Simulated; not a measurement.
**Al2O3 (R-3c): V_O, q = −1**

Aim: the structure, spin and electronic states of V_O in Al2O3 (R-3c) with charge −1. The model is a cell of 80 host atoms with 1 O taken out.

Main program and level: unnamed code; plane-wave PAW DFT, PBEsol; relaxation and single points of a defect supercell at fixed charge in a uniform background.

## 1. The structure

The cell holds 79 atoms: 32 Al and 47 O. Its edges and angles: a = 9.970 Å, b = 9.970 Å, c = 9.970 Å, α = 55.3°, β = 55.3°, γ = 55.3°. It derives from Al2O3 (space group R-3c). Nearest the centre at fractional (0.625, 0.278, 0.472): Al41 at 1.81 Å, Al2 at 1.81 Å, Al53 at 1.91 Å, Al52 at 1.91 Å, O16 at 2.45 Å, O79 at 2.45 Å, O57 at 2.55 Å, O18 at 2.55 Å. The cell carries charge −1.

Structure file:

```xyz
79
Lattice="4.6301 2.6732 8.4150 -4.6301 2.6732 8.4150 0.0000 -5.3464 8.4150" Properties=species:S:1:pos:R:3 pbc="T T T"
Al    0.0000    0.0000    8.1788
Al    0.0000    0.0000   10.7549
Al    0.0000    0.0000    1.8675
Al    0.0000    0.0000    4.4437
O     0.8990   -1.3366    5.2594
O     1.6070    0.1103    7.3631
O    -1.6070   -0.1103    5.2594
O     0.7080    1.4469    5.2594
O    -0.7080   -1.4469    7.3631
O    -0.8990    1.3366    7.3631
Al    0.0000   -2.6732   12.3863
Al    0.0000   -2.6732   14.9624
Al    0.0000   -2.6732    6.0750
Al    0.0000   -2.6732    8.6512
O     0.8990   -4.0098    9.4669
O     1.6070   -2.5629   11.5706
O    -1.6070   -2.7835    9.4669
O     0.7080   -1.2263    9.4669
O    -0.7080   -4.1201   11.5706
O    -0.8990   -1.3366   11.5706
Al   -2.3151    1.3366   12.3863
Al   -2.3151    1.3366   14.9624
Al   -2.3151    1.3366    6.0750
Al   -2.3151    1.3366    8.6512
O    -1.4160    0.0000    9.4669
O    -0.7080    1.4469   11.5706
O    -3.9221    1.2263    9.4669
O    -1.6070    2.7835    9.4669
O    -3.0231   -0.1103   11.5706
O    -3.2141    2.6732   11.5706
Al   -2.3151   -1.3366   16.5938
Al   -2.3151   -1.3366   19.1699
Al   -2.3151   -1.3366   10.2825
Al   -2.3151   -1.3366   12.8587
O    -1.4160   -2.6732   13.6744
O    -0.7080   -1.2263   15.7781
O    -3.9221   -1.4469   13.6744
O    -1.6070    0.1103   13.6744
O    -3.0231   -2.7835   15.7781
O    -3.2141    0.0000   15.7781
Al    2.3151    1.3366   12.3863
Al    2.3151    1.3366   14.9624
Al    2.3151    1.3366    6.0750
Al    2.3151    1.3366    8.6512
O     3.2141    0.0000    9.4669
O     3.9221    1.4469   11.5706
O     0.7080    1.2263    9.4669
O     3.0231    2.7835    9.4669
O     1.4160    2.6732   11.5706
Al    2.3151   -1.3366   16.5938
Al    2.3151   -1.3366   19.1699
Al    2.3151   -1.3366   10.2825
Al    2.3151   -1.3366   12.8587
O     3.2141   -2.6732   13.6744
O     3.9221   -1.2263   15.7781
O     0.7080   -1.4469   13.6744
O     3.0231    0.1103   13.6744
O     1.6070   -2.7835   15.7781
O     1.4160    0.0000   15.7781
Al    0.0000    2.6732   16.5938
Al    0.0000    2.6732   19.1699
Al    0.0000    2.6732   10.2825
Al    0.0000    2.6732   12.8587
O     0.8990    1.3366   13.6744
O     1.6070    2.7835   15.7781
O    -1.6070    2.5629   13.6744
O     0.7080    4.1201   13.6744
O    -0.7080    1.2263   15.7781
O    -0.8990    4.0098   15.7781
Al    0.0000    0.0000   20.8013
Al    0.0000    0.0000   23.3774
Al    0.0000    0.0000   14.4900
Al    0.0000    0.0000   17.0662
O     0.8990   -1.3366   17.8818
O     1.6070    0.1103   19.9856
O    -1.6070   -0.1103   17.8818
O     0.7080    1.4469   17.8818
O    -0.7080   -1.4469   19.9856
O    -0.8990    1.3366   19.9856
```

Screening for the image-charge correction: ε∞ = (3.29, 3.29, 3.26), ε0 = (9.66, 9.66, 11.75), from a response run on this crystal (DFPT, PBEsol) at that run's own cell.

The relaxed host is scaled by −3.0 % along all axes; the dielectric constants are those of the unstrained host.

The cell's shortest repeat is 9.3 Å.

The run is spin-polarised, with the moment locked to 1 μB.

## 2. Relaxation, PBEsol

Each atom starts 0.05 Å or so off its site in a random direction: a symmetric start keeps its symmetry, and would miss off-centre moves and Jahn–Teller distortions. Forces are taken at one point at (¼, ¼, ¼). The cell holds 1 electron more than the neutral one, with a uniform background that keeps it neutral on the whole. The electron count is odd, so at least one spin is unpaired; this run locks the moment at 1 μB.

File qm1_M1.relax/input.yaml:

```yaml
crystal:
  lattice:
    - [2.31505308, 1.33659652, 4.20749386]
    - [-2.31505308, 1.33659652, 4.20749386]
    - [0.0, -2.67319304, 4.20749386]
  atoms:
    - { symbol: Al, position: [0.6479532, 0.6479532, 0.6479532] }
    - { symbol: Al, position: [0.8520468, 0.8520468, 0.8520468] }
    - { symbol: Al, position: [0.1479532, 0.1479532, 0.1479532] }
    - { symbol: Al, position: [0.3520468, 0.3520468, 0.3520468] }
    - { symbol: O, position: [0.44416831, 0.05583169, 0.75] }
    - { symbol: O, position: [0.94416831, 0.25, 0.55583169] }
    - { symbol: O, position: [0.05583169, 0.75, 0.44416831] }
    - { symbol: O, position: [0.75, 0.44416831, 0.05583169] }
    - { symbol: O, position: [0.25, 0.55583169, 0.94416831] }
    - { symbol: O, position: [0.55583169, 0.94416831, 0.25] }
  supercell: [2, 2, 2]
  defects: [{ vacancy: 48 }]
total_charge: -1
basis:
  ecutwfc: 420
  xc_grid: 2
hamiltonian:
  xc: pbesol
  pseudopotentials: { kind: paw, paw: { folder: soft_1 }, xc_functional: pbe }
kpoints:
  mp_grid: { grid: [1, 1, 1], shift: [0.25, 0.25, 0.25] }
magnetization:
  spin_polarized: true
  initial_magnetization: 1
  spin_locking: { lock_magnetization: hard }
scf:
  occupations: { method: fixed }
  max_iter: 60
output:
  forces: true
  charged_corrections: { epsilon: [3.29, 3.29, 3.26], static_epsilon: [9.66, 9.66, 11.75] }
relax:
  f_tol: 0.02
  max_steps: 80
  random_displacement: { amplitude: 0.05, seed: 7626 }
checkpoint:
  write: "../qm1_M1.relax.run"
  compress: false
  write_wavefunctions: true
  write_every: 100000
```

Command:

```console
dft run input.yaml --threads 4 --pin off --max-ram 7536MiB --backend cpu --events-out ev --progress --plain --runs-dir out
```

Numbers of over 12 decimals in the logs are rounded to 6 here.

Output:

```text
[... repeated set-up lines and file paths are left out, and long positions are rounded to six places ...]
Engine: dft, aarch64-unknown-linux-gnu
Pseudopotentials: kind: paw
Pseudopotential: Al, paw, valence charge 3, recommended cutoff 420 eV (normal), soft_1/Al.paw
Pseudopotential: O, paw, valence charge 6, recommended cutoff 420 eV (normal), soft_1/O.paw
Functional definition: PBEsol
  exchange = pbesol_x
  correlation = pbesol_c
Crystal: 79 atoms, lattice volume = 624.922 Å³
Basis set: ecut = 420 eV, 12233 PW (Γ), exchange–correlation on 144×144×144 points (8 copies of the dense FFT grid, shifted against one another)
Bands: 269, of which v1, the nominal top of the filled ones, is band 190 counted from 1 (189 counted from 0)
Symmetry: 1 space group operations
k-points: 1
Non-local potential: Al, projectors of the file, l = 0: 2, l = 1: 2, l = 2: 1
Non-local potential: O, projectors of the file, l = 0: 2, l = 1: 2, l = 2: 1
PAW form: soft (Blöchl's): semilocal exchange-correlation on the pseudo side does not see the compensation charge
PAW frozen core: Al, regenerated for the run's functional, and the local potential with it (the file was generated under x = pbe(κ = 0.804, μ = 0.219515), c = pbe(β = 0.066725))
PAW frozen core: O, regenerated for the run's functional, and the local potential with it (the file was generated under x = pbe(κ = 0.804, μ = 0.219515), c = pbe(β = 0.066725))
PAW one-centre angular grid: Al, 110 points (default); XC on 64 Gauss nodes
PAW one-centre angular grid: O, 110 points (default); XC on 64 Gauss nodes
Initial density: superposition of atomic densities (chi_scale 0.1, normalization cell, long waves kept (reshape's long-wave potential 0.19 eV rms))
Starting moments: Σ|m| = 1 μB on 79 of 79 sites
Initial wavefunctions: pseudopotential atomic-orbital guess
Functional: x = pbesol(κ = 0.804, μ = 0.123457), c = pbesol(β = 0.046)
SCF iter   1: F=—  HF=-43270.108629 eV  |F-HF|=—  |Δ(HF+E_count)|=         —  Δρ=6.34e-2 (↑6.28e-2 ↓6.34e-2)  dr2=9.08e1  dr2_m=2.55e-2  M=1.000 μB ∫|m|=1.001 μB  β_m=0.30  ethr=3.10e-3  ⟨swp⟩=4.0  Hψ=1652  notcnv=0  defer=154
preconditioner: auto → Resta (q_TF=auto, 2.510 Å⁻¹)  ε∞=3.2  [insulator: Δε(μ)=0.357 eV  Ē_g=19.336 eV  n_scr=168 (ndim 8)  ℏωp=28.9 eV  f_vac=0.000  ε∞_Penn≈3.2]
spin=Collinear: Resta preconditioning applied to the charge; magnetization (m = ρ↑ − ρ↓) channel mixes plain (no charge-response kernel on spin).
SCF iter   2: F=—  HF=-43250.255292 eV  |F-HF|=—  |Δ(HF+E_count)|=    1.99e1  Δρ=3.17e-2 (↑3.11e-2 ↓3.17e-2)  dr2=2.39e1  dr2_m=6.11e-3  M=1.000 μB ∫|m|=1.003 μB  β_m=0.44  ethr=3.10e-3  ⟨swp⟩=2.0  Hψ=906  notcnv=0  defer=150
SCF iter   3: F=—  HF=-43243.303272 eV  |F-HF|=—  |Δ(HF+E_count)|=    6.95e0  Δρ=1.24e-2 (↑1.21e-2 ↓1.24e-2)  dr2=1.80e0  dr2_m=1.80e-3  M=1.000 μB ∫|m|=1.014 μB  β_m=0.69  ethr=3.10e-3  ⟨swp⟩=2.0  Hψ=772  notcnv=0  defer=152
SCF iter   4: F=—  HF=-43242.909109 eV  |F-HF|=—  |Δ(HF+E_count)|=   3.94e-1  Δρ=1.01e-3 (↑1.01e-3 ↓9.87e-4)  dr2=1.64e-2  dr2_m=4.30e-5  M=1.000 μB ∫|m|=1.025 μB  β_m=0.72  ethr=4.76e-4  ⟨swp⟩=2.0  Hψ=561  notcnv=0  defer=155
SCF iter   5: F=—  HF=-43242.912236 eV  |F-HF|=—  |Δ(HF+E_count)|=   3.13e-3  Δρ=3.44e-4 (↑3.44e-4 ↓3.39e-4)  dr2=1.85e-3  dr2_m=4.40e-6  M=1.000 μB ∫|m|=1.025 μB  β_m=0.79  ethr=4.33e-6  ⟨swp⟩=3.0  Hψ=681  notcnv=0  defer=155
SCF iter   6: F=—  HF=-43242.913293 eV  |F-HF|=—  |Δ(HF+E_count)|=   1.06e-3  Δρ=1.77e-4 (↑1.77e-4 ↓1.75e-4)  dr2=5.29e-4  dr2_m=5.03e-7  M=1.000 μB ∫|m|=1.025 μB  β_m=0.75  ethr=4.89e-7  ⟨swp⟩=2.0  Hψ=757  notcnv=0  defer=155
SCF iter   7: F=—  HF=-43242.913283 eV  |F-HF|=—  |Δ(HF+E_count)|=   1.05e-5  Δρ=3.70e-5 (↑3.70e-5 ↓3.68e-5)  dr2=3.07e-5  dr2_m=5.80e-8  M=1.000 μB ∫|m|=1.025 μB  β_m=0.84  ethr=1.40e-7  ⟨swp⟩=2.5  Hψ=736  notcnv=0  defer=155
SCF iter   8: F=-43242.913286 eV  HF=-43242.913287 eV  |F-HF|=1.15e-6  |Δ(HF+E_count)|=   4.92e-6  Δρ=1.19e-5 (↑1.19e-5 ↓1.18e-5)  dr2=3.14e-6  dr2_m=1.82e-9  M=1.000 μB ∫|m|=1.025 μB  ethr=2.64e-9  ⟨swp⟩=3.5  Hψ=1305  notcnv=0
SCF 1 converged in 8 iterations: F = -43242.913286 eV  dr2 = 3.14e-6
  greatest PAW one-centre occupation: 0.867 electrons in one spin orbital (limit 2), on the O atom at site 73 (counted from 0), in its partial waves of l = 0
relax step   1: F+E_penalty+E_count = -43242.91328629 eV  Δ(F+E_penalty+E_count) = +0.000e0 eV  max|allowed force component| = 2.169e0 eV/Å  Δτ_max = 0.0000 Å  (8 SCF iters, dr2 threshold 1.00e-5 eV, accepted)
[... the SCF cycles and remarks between the steps are left out from here to the last step ...]
relax step   2: F+E_penalty+E_count = -43244.34281156 eV  Δ(F+E_penalty+E_count) = -1.430e0 eV  max|allowed force component| = 1.412e0 eV/Å  Δτ_max = 0.0693 Å  (5 SCF iters, dr2 threshold 1.00e-4 eV, accepted)
relax step   3: F+E_penalty+E_count = -43245.49455241 eV  Δ(F+E_penalty+E_count) = -1.152e0 eV  max|allowed force component| = 5.202e-1 eV/Å  Δτ_max = 0.1493 Å  (7 SCF iters, dr2 threshold 1.00e-4 eV, accepted)
relax step   4: F+E_penalty+E_count = -43245.59904844 eV  Δ(F+E_penalty+E_count) = -1.045e-1 eV  max|allowed force component| = 3.334e-1 eV/Å  Δτ_max = 0.0441 Å  (5 SCF iters, dr2 threshold 3.67e-5 eV, accepted)
relax step   5: F+E_penalty+E_count = -43245.36491848 eV  Δ(F+E_penalty+E_count) = +2.341e-1 eV  max|allowed force component| = 1.872e0 eV/Å  Δτ_max = 0.1407 Å  (6 SCF iters, dr2 threshold 1.51e-5 eV, rejected (line search))
relax step   6: F+E_penalty+E_count = -43245.65863192 eV  Δ(F+E_penalty+E_count) = -5.958e-2 eV  max|allowed force component| = 2.048e-1 eV/Å  Δτ_max = 0.0343 Å  (8 SCF iters, accepted)
relax step   7: F+E_penalty+E_count = -43245.66984439 eV  Δ(F+E_penalty+E_count) = -1.121e-2 eV  max|allowed force component| = 3.641e-1 eV/Å  Δτ_max = 0.1000 Å  (7 SCF iters, dr2 threshold 1.58e-5 eV, accepted)
relax step   8: F+E_penalty+E_count = -43245.70278507 eV  Δ(F+E_penalty+E_count) = -3.294e-2 eV  max|allowed force component| = 2.276e-1 eV/Å  Δτ_max = 0.0182 Å  (5 SCF iters, dr2 threshold 5.00e-5 eV, accepted)
relax step   9: F+E_penalty+E_count = -43245.78484742 eV  Δ(F+E_penalty+E_count) = -8.206e-2 eV  max|allowed force component| = 2.691e-1 eV/Å  Δτ_max = 0.1080 Å  (7 SCF iters, dr2 threshold 2.03e-5 eV, accepted)
relax step  10: F+E_penalty+E_count = -43245.61203724 eV  Δ(F+E_penalty+E_count) = +1.728e-1 eV  max|allowed force component| = 1.035e0 eV/Å  Δτ_max = 0.1894 Å  (7 SCF iters, dr2 threshold 2.83e-5 eV, rejected (line search))
relax step  11: F+E_penalty+E_count = -43245.83747604 eV  Δ(F+E_penalty+E_count) = -5.263e-2 eV  max|allowed force component| = 3.634e-1 eV/Å  Δτ_max = 0.0353 Å  (9 SCF iters, accepted)
relax step  12: F+E_penalty+E_count = -43245.84328885 eV  Δ(F+E_penalty+E_count) = -5.813e-3 eV  max|allowed force component| = 5.571e-1 eV/Å  Δτ_max = 0.1000 Å  (5 SCF iters, dr2 threshold 1.00e-4 eV, accepted)
relax step  13: F+E_penalty+E_count = -43245.87353834 eV  Δ(F+E_penalty+E_count) = -3.025e-2 eV  max|allowed force component| = 1.357e-1 eV/Å  Δτ_max = 0.0513 Å  (5 SCF iters, dr2 threshold 1.00e-4 eV, accepted)
relax step  14: F+E_penalty+E_count = -43245.87347304 eV  Δ(F+E_penalty+E_count) = +6.530e-5 eV  max|allowed force component| = 1.150e-1 eV/Å  Δτ_max = 0.0390 Å  (7 SCF iters, dr2 threshold 1.15e-6 eV, rejected (line search))
relax step  15: F+E_penalty+E_count = -43245.87353899 eV  Δ(F+E_penalty+E_count) = -6.455e-7 eV  max|allowed force component| = 1.358e-1 eV/Å  Δτ_max = 0.0000 Å  (8 SCF iters, accepted)
relax step  16: F+E_penalty+E_count = -43245.87347187 eV  Δ(F+E_penalty+E_count) = +6.712e-5 eV  max|allowed force component| = 1.151e-1 eV/Å  Δτ_max = 0.0390 Å  (7 SCF iters, dr2 threshold 1.15e-6 eV, rejected (line search))
relax step  17: F+E_penalty+E_count = -43245.87887439 eV  Δ(F+E_penalty+E_count) = -5.335e-3 eV  max|allowed force component| = 3.632e-2 eV/Å  Δτ_max = 0.0195 Å  (7 SCF iters, accepted)
relax step  18: F+E_penalty+E_count = -43245.87955640 eV  Δ(F+E_penalty+E_count) = -6.820e-4 eV  max|allowed force component| = 2.228e-2 eV/Å  Δτ_max = 0.0059 Å  (7 SCF iters, accepted)
SCF iter   1: F=—  HF=-43245.879466 eV  |F-HF|=—  |Δ(HF+E_count)|=         —  Δρ=6.78e-5 (↑6.78e-5 ↓6.49e-5)  dr2=1.10e-4  dr2_m=9.43e-7  M=1.000 μB ∫|m|=1.057 μB  β_m=0.30  ethr=2.12e-7  ⟨swp⟩=4.0  Hψ=1043  notcnv=0  defer=155
SCF iter   2: F=—  HF=-43245.879454 eV  |F-HF|=—  |Δ(HF+E_count)|=   1.14e-5  Δρ=4.61e-5 (↑4.61e-5 ↓4.34e-5)  dr2=5.02e-5  dr2_m=5.56e-7  M=1.000 μB ∫|m|=1.057 μB  β_m=0.60  ethr=2.90e-8  ⟨swp⟩=1.0  Hψ=554  notcnv=0  defer=151
SCF iter   3: F=—  HF=-43245.879717 eV  |F-HF|=—  |Δ(HF+E_count)|=   2.63e-4  Δρ=8.49e-6 (↑8.49e-6 ↓6.79e-6)  dr2=9.79e-7  dr2_m=3.21e-8  M=1.000 μB ∫|m|=1.057 μB  β_m=0.63  ethr=1.32e-8  ⟨swp⟩=2.0  Hψ=674  notcnv=0  defer=151
SCF iter   4: F=—  HF=-43245.879717 eV  |F-HF|=—  |Δ(HF+E_count)|=   1.12e-7  Δρ=3.23e-6 (↑3.23e-6 ↓2.63e-6)  dr2=1.53e-7  dr2_m=4.34e-9  M=1.000 μB ∫|m|=1.057 μB  β_m=0.77  ethr=2.64e-11  ⟨swp⟩=4.5  Hψ=1419  notcnv=0
SCF iter   5: F=-43245.879717 eV  HF=-43245.879717 eV  |F-HF|=4.97e-9  |Δ(HF+E_count)|=   1.84e-8  Δρ=6.66e-7 (↑6.59e-7 ↓6.66e-7)  dr2=7.41e-9  dr2_m=4.35e-11  M=1.000 μB ∫|m|=1.057 μB  ethr=2.64e-11  ⟨swp⟩=4.0  Hψ=1214  notcnv=0
SCF 19 converged in 5 iterations: F = -43245.879717 eV  dr2 = 7.41e-9
relax step  19: F+E_penalty+E_count = -43245.87971730 eV  Δ(F+E_penalty+E_count) = -1.609e-4 eV  max|allowed force component| = 1.477e-2 eV/Å  Δτ_max = 0.0012 Å  (5 SCF iters, accepted)
NSCF: frozen V_eff on 1 k-points
the band table was solved once a step of the walk had ended and its energy, with any forces and stress, was formed, with the checks that follow a solve (2803 applications of the Hamiltonian). They found nothing against the state; [...]
SCF converged after 5 iterations
Magnetization: 1.0000 μB (190.0000 up, 189.0000 down)
Absolute magnetization: 1.0607 μB (∫|ρ↑−ρ↓|, with the PAW one-centre terms)
Spin contamination: 0.0033 ħ² per cell (⟨S²⟩ above its minimum at these occupations)
Per-site moments (μB) at R_I (Å): [(0.000294728, 0.742895), (0.045465, 0.756133), (0.000126846, 0.744002), [... 76 left out ...]
Free energy (F): -43245.879717 eV
Harris-Foulkes:  -43245.879717 eV  (|F-HF|=4.97e-9)
Internal energy: -43245.879717 eV  (E = F + TS)
E sigma→0 (E₀):  -43245.879717 eV
Fermi energy:    14.875227 (↑ 14.875227, ↓ 10.697070) eV
--- Per-component energies (eV) ---
  E_band       = 780.024896
  E_kinetic    = 9088.865985
  E_local      = -15011.641342  (includes V_loc(G=0)·N_el)
  E_nonlocal   = 2817.183094
  E_hartree    = 5747.584173
  E_xc         = -4659.332428
  E_vxc        = -5387.093275  (∫ρ·V_xc dr)
  E_paw        = -22056.639190  (= ΣΔE_a)
  E_vpaw       = -2222.495573  (= ΣTr[D̂ρ^β])
  E_aug_tail   = 0.037410  (compensation charges beyond the density's cutoff)
  E_ewald      = -19174.208402
  E_core_change = 2.270982  (= ΣΔE_core)
  E_smearing   = -0.000000  (= −TS)
  E_closure    = 0.000000  (closes the sum)
  E_deformation_potential = -20.176299  (in the stress; not in F)
  Σ components = -43245.879717   (vs F -43245.879717, Δ=0.00e0)
--- Forces (eV/Å), atoms counted from 1 ---
  atom   1  Al     0.00435744    -0.00310960     0.00066992
  atom   2  Al    -0.00578801    -0.00247658    -0.00067038
  [... 13 atoms left out ...]
  atom  16  O     -0.00186657    -0.00000261     0.00489772
  [... 1 atom left out ...]
  atom  18  O      0.00129081    -0.00130799    -0.00236876
  [... 22 atoms left out ...]
  atom  41  Al     0.00178310     0.00455662     0.00125556
  [... 3 atoms left out ...]
  atom  45  O      0.00233138    -0.00791267     0.00245023
  [... 6 atoms left out ...]
  atom  52  Al    -0.00109179     0.00625767    -0.00213812
  atom  53  Al     0.00095002    -0.00227122    -0.00267947
  [... 3 atoms left out ...]
  atom  57  O      0.00097025    -0.00106491     0.00485118
  [... 6 atoms left out ...]
  atom  64  O     -0.00009147     0.00681001    -0.00083568
  [... 14 atoms left out ...]
  atom  79  O      0.00041909     0.00533311    -0.00513699
  max |Σ_I F_I| component: 6.58e-6 eV/Å
--- Charged-cell corrections in eV (Makov–Payne, q = -1.000 e, ε = [9.660, 9.660, 11.750]) ---
  F (periodic)     = -43245.879717  (uncorrected; the corrections below are reported, never added to it)
  E_corr1          = +0.235876  (monopole, q²α_M/2ε̄L, of the cell on which ε is isotropic)
  F Makov-Payne    = -43245.643841  (F + E_corr1; no measured alignment; for a localised charge, not one spread in a band: unchecked)
  no potential alignment in this run, which stands beside a crystal: run the host's input off dft write-host-input, and read the two finished runs by dft place-levels (neither reads a slab, a wire or a sheet, whose cell leaves a vacuum)
--- Band table (eV) ---
  k-point 0 ↑: bands = ["-11.1532", "-10.5692", "-10.0865", "-10.0708", [... 261 left out ...] "22.2996", "22.3904", "22.4353", "22.4497"]
  k-point 0 ↓: bands = ["-11.1476", "-10.5633", "-10.0828", "-10.0685", [... 261 left out ...] "22.3211", "22.4015", "22.4468", "22.4664"]
--- Relaxed structure (19 steps of the walk, 15 accepted, 0 SCFs on fresh bases) ---
  F+E_penalty+E_count = -43245.87971730 eV   max|allowed force component| = 1.477e-2 eV/Å
  atoms:
    - { symbol: Al, position: [0.325289, 0.325206, 0.323248] }
    - { symbol: Al, position: [0.438560, 0.424046, 0.420901] }
    [... 13 atoms left out ...]
    - { symbol: O, position: [0.472167, 0.123523, 0.781481] }
    [... 1 atom left out ...]
    - { symbol: O, position: [0.380145, 0.220914, 0.526505] }
    [... 22 atoms left out ...]
    - { symbol: Al, position: [0.768004, 0.313403, 0.353538] }
    [... 3 atoms left out ...]
    - { symbol: O, position: [0.722119, 0.029840, 0.375350] }
    [... 6 atoms left out ...]
    - { symbol: Al, position: [0.579984, 0.079592, 0.574044] }
    - { symbol: Al, position: [0.682877, 0.169460, 0.677409] }
    [... 3 atoms left out ...]
    - { symbol: O, position: [0.880233, 0.217230, 0.533407] }
    [... 6 atoms left out ...]
    - { symbol: O, position: [0.716365, 0.522074, 0.379455] }
    [... 14 atoms left out ...]
    - { symbol: O, position: [0.784732, 0.955440, 0.632301] }
```

The job ended after 8.1 min (4 threads of Arm Neoverse N1, shared host; peak memory 2.1 GiB; 32 min of CPU time).

(Part 1 of 2 ends here.)

[Logs are printed without paths, hosts, clocks, repeated set-up lines and the standing remarks that a program may print on its own settings, such as how far it seeks lower states.]

[Hosts, paths, dates, database ids (printed as entryN), source tags and the programs' standing remarks are cut or masked in the printed files.]

[A defect's name tells the site on which it was built; relaxed atoms can leave that site.]

[For some hosts the program warned that the k-mesh of the response run may be too coarse for force constants and the static dielectric constant; such warnings are not shown here.]
